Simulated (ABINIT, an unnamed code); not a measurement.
# How the form of the self-energy moves the gap of BeSe (F-43m), part 2 of 2

Wanted: the gap of BeSe (F-43m) under several approximations.

ABINIT 10.8.3.22 (patched build); PBE and many-body steps on it, plane waves. Known limits of the many-body steps: not at the basis limit; exchange with frozen shells missing; no spin-orbit coupling; coarse k mesh.

So far. Step 5 (G0W0, Hybertsen-Louie plasmon pole): Against G0W0 in ABINIT (4×4×4 mesh, 40 bands, screening to 114.3 eV, Godby-Needs plasmon pole), the gap moves by −0.035 eV. Step 6 (G0W0, von der Linden-Horsch plasmon pole): Against G0W0 in ABINIT (4×4×4 mesh, 40 bands, screening to 114.3 eV, Godby-Needs plasmon pole), the gap moves by −0.018 eV.

The database entry behind the starting cell differs from later determinations by our own check (about 1.3 % short), so it need not match the best structure at ambient conditions.

## Step 7: One-shot COHSEX

This step: one-shot COHSEX on PBE, plane waves, norm-conserving pseudopotentials.

File run.abi:

```
acell 3*1.0 Angstrom
rprim 
  0.000000000000 2.535000000000 2.535000000000
  2.535000000000 -0.000000000000 2.535000000000
  2.535000000000 2.535000000000 -0.000000000000
ntypat 2
znucl 4 34
natom 2
typat 1 2
xred 
  0.000000000000 0.000000000000 0.000000000000
  0.250000000000 0.250000000000 0.250000000000
pp_dirpath "pseudos"
pseudos "Be.upf, Se.upf"
ecut 39
ngkpt 4 4 4
nshiftk 1
shiftk 0 0 0
kptopt 1
chksymbreak 0
istwfk *1
occopt 1
irdwfk 1
optdriver 4
nband 40
gwcalctyp 7
ecutsigx 39
symsigma 1
nkptgw 2
kptgw 
  0.0000000000 0.0000000000 0.0000000000
  0.5000000000 0.5000000000 0.0000000000
bdgw 
  8 14
  9 12
ecuteps 4.2
irdscr 1
indata_prefix "in"
outdata_prefix "out"
tmpdata_prefix "tmp"
```

On the command line:

```bash
abinit run.abi > log
```

Numbers of over 12 decimals in the logs are rounded to 6 here.

What it wrote:

```text
.Version 10.8.3.22 of ABINIT. v10.8.2 released Aug 2026.

 Symmetries : space group F-4 3 m (#216); Bravais cF (face-center cubic)
[... echo of the input left out ...]
== DATASET  1 ==================================================================
-   mpi_nproc: 1, omp_nthreads: -1 (-1 if OMP is not activated)

--- !DatasetInfo
iteration_state: {dtset: 1, }
dimensions: {natom: 2, nkpt: 8, mband: 40, nsppol: 1, nspinor: 1, nspden: 1, mpw: 2637, }
cutoff_energies: {ecut:  39.0, pawecutdg:  -1.0, }
[...]
Band     E0 <VxcDFT>   SigX SigC(E0)      Z dSigC/dE  Sig(E)    E-E0       E
[...]
11   6.631  -9.438  -5.262  -5.142   1.000   0.000 -10.403  -0.965   5.666
       12   8.295 -10.266  -5.601  -5.341   1.000   0.000 -10.942  -0.676   7.619

== END DATASET(S) ==============================================================
================================================================================

 -outvars: echo values of variables after computation  --------
           etotal      0.0000000000E+00
            nband          40
             nkpt           8
          spgroup         216
 [... the other variables as echoed above ...]

 Calculation completed.
```

Numbers from this step:

```
quasiparticle gap on the points computed              : 4.692 eV
starting gap on the mesh                              : 2.536 eV
k of the valence top                                  : 0, 0, 0
k of the conduction bottom                            : 0.5, 0.5, 0
least direct quasiparticle gap on the computed points : 6.916 eV
```

Against G0W0 in ABINIT (4×4×4 mesh, 40 bands, screening to 114.3 eV, Godby-Needs plasmon pole), the gap moves by +0.480 eV.

## Step 8: One-shot Hartree-Fock

This step: one-shot Hartree-Fock on PBE, plane waves, norm-conserving pseudopotentials.

Edit run.abi of step 7 so:

```diff
@@ -24,4 +24,4 @@
 optdriver 4
-nband 40
-gwcalctyp 7
+nband 14
+gwcalctyp 5
 ecutsigx 39
@@ -35,4 +35,3 @@
   9 12
-ecuteps 4.2
-irdscr 1
+ixc_sigma 40
 indata_prefix "in"
```

On the command line:

```bash
abinit run.abi > log
```

What it wrote:

```text
.Version 10.8.3.22 of ABINIT. v10.8.2 released Aug 2026.

 Symmetries : space group F-4 3 m (#216); Bravais cF (face-center cubic)
[... echo of the input left out ...]
== DATASET  1 ==================================================================
-   mpi_nproc: 1, omp_nthreads: -1 (-1 if OMP is not activated)

--- !DatasetInfo
iteration_state: {dtset: 1, }
dimensions: {natom: 2, nkpt: 8, mband: 14, nsppol: 1, nspinor: 1, nspden: 1, mpw: 2637, }
cutoff_energies: {ecut:  39.0, pawecutdg:  -1.0, }
[...]
Band     E0 <VxcDFT>   SigX SigC(E0)      Z dSigC/dE  Sig(E)    E-E0       E
[...]
11   6.631  -9.438  -5.262   0.000   1.000   0.000  -5.262   4.177  10.808
       12   8.295 -10.266  -5.601   0.000   1.000   0.000  -5.601   4.665  12.960

== END DATASET(S) ==============================================================
================================================================================

 -outvars: echo values of variables after computation  --------
           etotal      0.0000000000E+00
            nband          14
             nkpt           8
          spgroup         216
 [... the other variables as echoed above ...]

 Calculation completed.
```

This step gave:

```yaml
quasiparticle_gap_on_the_points_computed: 10.39 eV
starting_gap_on_the_mesh: 2.536 eV
k_of_the_valence_top: 0, 0, 0
k_of_the_conduction_bottom: 0.5, 0.5, 0
least_direct_quasiparticle_gap_on_the_computed_points: 13.00 eV
```

Against G0W0 in ABINIT (4×4×4 mesh, 40 bands, screening to 114.3 eV, Godby-Needs plasmon pole), the gap moves by +6.177 eV.

## Step 9: Screening, 4×4×4 mesh, 40 bands, screening to 114.3 eV

This step: RPA screening on PBE, plane waves, norm-conserving pseudopotentials.

Edit run.abi of step 8 so:

```diff
@@ -23,15 +23,14 @@
 irdwfk 1
-optdriver 4
-nband 14
-gwcalctyp 5
-ecutsigx 39
-symsigma 1
-nkptgw 2
-kptgw 
-  0.0000000000 0.0000000000 0.0000000000
-  0.5000000000 0.5000000000 0.0000000000
-bdgw 
-  8 14
-  9 12
-ixc_sigma 40
+optdriver 3
+nband 40
+ecuteps 4.2
+inclvkb 2
+awtr 1
+symchi 1
+gwcalctyp 2
+nfreqre 16
+freqremax 40 eV
+nfreqim 8
+spmeth 1
+nomegasf 120
 indata_prefix "in"
```

On the command line:

```bash
abinit run.abi > log
```

What it wrote:

```text
.Version 10.8.3.22 of ABINIT. v10.8.2 released Aug 2026.

 Symmetries : space group F-4 3 m (#216); Bravais cF (face-center cubic)
[... echo of the input left out ...]
== DATASET  1 ==================================================================
-   mpi_nproc: 1, omp_nthreads: -1 (-1 if OMP is not activated)

--- !DatasetInfo
iteration_state: {dtset: 1, }
dimensions: {natom: 2, nkpt: 8, mband: 40, nsppol: 1, nspinor: 1, nspden: 1, mpw: 2637, }
cutoff_energies: {ecut:  39.0, pawecutdg:  -1.0, }
electrons: {nelect:   2.00000000E+01, charge:   0.00000000E+00, occopt:   1.00000000E+00, tsmear:   1.00000000E-02, }

 SCREENING: Calculation of the susceptibility and dielectric matrices

 Based on a program developped by R.W. Godby, V. Olevano, G. Onida, and L. Reining.
 Incorporated in ABINIT by V. Olevano, G.-M. Rignanese, and M. Torrent.
.Using double precision arithmetic ; gwpc =  8

[... cell and pseudopotentials left out ...]
--------------------------------------------------------------------------------

 ==== K-mesh for the wavefunctions ====
 Number of points in the irreducible wedge :     8
[... list of points left out ...]
 Together with 24 symmetry operations and time-reversal symmetry
 yields    64 points in the full Brillouin Zone.

 ==== Q-mesh for the screening function ====
 Number of points in the irreducible wedge :     8
[... list of points left out ...]
 Together with 24 symmetry operations and time-reversal symmetry
 yields    64 points in the full Brillouin Zone.

 setmesh: FFT mesh size selected  =    25x   25x   25
          total number of points  =        15625

 vcoul_init : cutoff-mode = AUXILIARY_FUNCTION
 q-points for optical limit:   1
     1)      0.000010    0.000020    0.000030

- screening: taking advantage of time-reversal symmetry
- Maximum band index for partially occupied states nbvw = 10
- Remaining bands to be divided among processors   nbcw = 30
- Number of bands treated by each node ~30

 Number of electrons calculated from density =   20.0000; Expected =   20.0000
 average of density, n =  0.090964
 r_s =    1.3794
 omega_plasma =   29.0931 [eV]

 calculating chi0 at frequencies [eV] :
  1    0.000000E+00    0.000000E+00
  2    2.666667E+00    0.000000E+00
  3    5.333333E+00    0.000000E+00
[...]
23    0.000000E+00    7.409512E+01
 24    0.000000E+00    1.043267E+02

--------------------------------------------------------------------------------
  q-point number  1        q = ( 0.000000, 0.000000, 0.000000) [r.l.u.]
--------------------------------------------------------------------------------
[... chi0 elements left out ...]
  [... further frequencies ...]

 No. of calculated frequencies >  15, stop printing
 For q-point:  0.000010 0.000020 0.000030
  dielectric constant =   6.9780
  dielectric constant without local fields =   7.9771

  Average fulfillment of the sum rule on Im[epsilon] for q-point    1 :     40.19  [%]
[... wings left out ...]
  q-point number  2        q = ( 0.250000, 0.000000, 0.000000) [r.l.u.]
--------------------------------------------------------------------------------
[... chi0 elements left out ...]
  [... further frequencies ...]

 No. of calculated frequencies >  15, stop printing
  Average fulfillment of the sum rule on Im[epsilon] for q-point    2 :     51.61  [%]

 [... 6 further q-points ...]
```

Numbers from this step:

| Property | Result |
| --- | --- |
| ε∞ with local fields, on this mesh, along the program's q direction | 6.978 |
| the same without local fields | 7.977 |
| plasma frequency | 29.09 eV |
| plane waves in the screening matrix | 89 |

## Step 10: G0W0, contour deformation

This step: G0W0 on PBE, plane waves, norm-conserving pseudopotentials.

Edit run.abi of step 9 so:

```diff
@@ -23,14 +23,16 @@
 irdwfk 1
-optdriver 3
+optdriver 4
 nband 40
+gwcalctyp 2
+ecutsigx 39
+symsigma 1
+nkptgw 2
+kptgw 
+  0.0000000000 0.0000000000 0.0000000000
+  0.5000000000 0.5000000000 0.0000000000
+bdgw 
+  8 14
+  9 12
 ecuteps 4.2
-inclvkb 2
-awtr 1
-symchi 1
-gwcalctyp 2
-nfreqre 16
-freqremax 40 eV
-nfreqim 8
-spmeth 1
-nomegasf 120
+irdscr 1
 indata_prefix "in"
```

On the command line:

```bash
abinit run.abi > log
```

What it wrote:

```text
.Version 10.8.3.22 of ABINIT. v10.8.2 released Aug 2026.

 Symmetries : space group F-4 3 m (#216); Bravais cF (face-center cubic)
[... echo of the input left out ...]
== DATASET  1 ==================================================================
-   mpi_nproc: 1, omp_nthreads: -1 (-1 if OMP is not activated)

--- !DatasetInfo
iteration_state: {dtset: 1, }
dimensions: {natom: 2, nkpt: 8, mband: 40, nsppol: 1, nspinor: 1, nspden: 1, mpw: 2637, }
cutoff_energies: {ecut:  39.0, pawecutdg:  -1.0, }
[...]
Band     E0 <VxcDFT>   SigX SigC(E0)      Z dSigC/dE  Sig(E)    E-E0       E
[...]
12   8.295 -10.266  -5.601  -3.699   0.812  -0.232  -9.482   0.784   9.079
       12   0.000   0.000   0.000  -0.000   0.000   0.000  -0.000  -0.000  -0.000

== END DATASET(S) ==============================================================
================================================================================

 -outvars: echo values of variables after computation  --------
           etotal      0.0000000000E+00
            nband          40
             nkpt           8
          spgroup         216
 [... the other variables as echoed above ...]

 Calculation completed.
```

Numbers from this step:

```yaml
g0w0_gap_on_the_points_computed: 4.214 eV
starting_gap_on_the_mesh: 2.536 eV
k_of_the_valence_top: 0, 0, 0
k_of_the_conduction_bottom: 0.5, 0.5, 0
least_direct_g0w0_gap_on_the_computed_points: 6.397 eV
```

Against G0W0 in ABINIT (4×4×4 mesh, 40 bands, screening to 114.3 eV, Godby-Needs plasmon pole), the gap moves by +0.002 eV.

## Step 11: The runs together

```tsv
run	mesh	bands	screening cutoff (eV)	DFT gap (eV)	gap on the mesh (eV)	direct (eV)	ε∞ used
G0W0, Godby-Needs plasmon pole	4×4×4	40	114.3	2.536	4.212	6.422	6.90
G0W0, Hybertsen-Louie plasmon pole	4×4×4	40	114.3	2.536	4.177	6.405	6.90
G0W0, von der Linden-Horsch plasmon pole	4×4×4	40	114.3	2.536	4.194	6.534	6.90
one-shot COHSEX	4×4×4	40	114.3	2.536	4.692	6.916	6.90
one-shot Hartree-Fock	4×4×4	-	-	2.536	10.389	13.002	-
G0W0, contour deformation	4×4×4	40	114.3	2.536	4.214	6.397	6.98
```

## Step 12: What came out

| Quantity | Value |
| --- | --- |
| G0W0, Godby-Needs plasmon pole | 4.212 eV |
| G0W0, Hybertsen-Louie plasmon pole | 4.177 eV |
| G0W0, von der Linden-Horsch plasmon pole | 4.194 eV |
| one-shot COHSEX | 4.692 eV |
| one-shot Hartree-Fock | 10.389 eV |
| G0W0, contour deformation | 4.214 eV |
| known limits | not at the basis limit; exchange with frozen shells missing; no spin-orbit coupling; coarse k mesh |

In words: G0W0, Hybertsen-Louie plasmon pole: −0.035 eV against G0W0, Godby-Needs plasmon pole. G0W0, von der Linden-Horsch plasmon pole: −0.018 eV against G0W0, Godby-Needs plasmon pole. One-shot COHSEX: +0.480 eV against G0W0, Godby-Needs plasmon pole. One-shot Hartree-Fock: +6.177 eV against G0W0, Godby-Needs plasmon pole. G0W0, contour deformation: +0.002 eV against G0W0, Godby-Needs plasmon pole. Bare exchange alone opens the gap to 10.39 eV; against G0W0, correlation takes back 6.18 eV. Static COHSEX lies above G0W0: it lacks the factor Z and overstates the Coulomb hole of the filled states. Bands and cutoff are finite, so the gap is not at the basis limit. The miss can reach some tenths of an eV and take either sign; the mesh is an error of its own. In the G0W0 runs levels were corrected at 2 k points alone, so a gap called «on the mesh» is the least over those, and an edge elsewhere would be missed. The 4×4×4 mesh is coarse for this cell, which bears on the long-range parts of exchange and screening. The norm-conserving file of at least one element keeps a d shell over frozen s and p shells of the same row. Exchange with those shells is missing from the self-energy, an error of 0.3 to 0.9 eV in cases checked, whose sign depends on which edge lies on those atoms. The many-body steps are scalar-relativistic: spin-orbit coupling is not in them.

[Paths, hosts, dates, memory and timing lines, banners, echoed tables and standing remarks are left out of the program output.]

[Logs are printed without paths, hosts, clocks, repeated set-up lines and the standing remarks that a program may print on its own settings, such as how far it seeks lower states.]

[Runs of the session that timed out or met a known fault of the program may be left out.]

[Hosts, paths, dates, database ids (printed as entryN), source tags and the programs' standing remarks are cut or masked in the printed files.]

[G0W0 gaps are taken among the corrected bands and points alone; a level outside them can change the order at an edge.]

[Where the unnamed code stands beside ABINIT at settings called matched, ABINIT's density can come from a denser mesh and the files from another edition; pairs whose starting gaps differed by over 0.03 eV were left out, so agreement reads better than it is.]
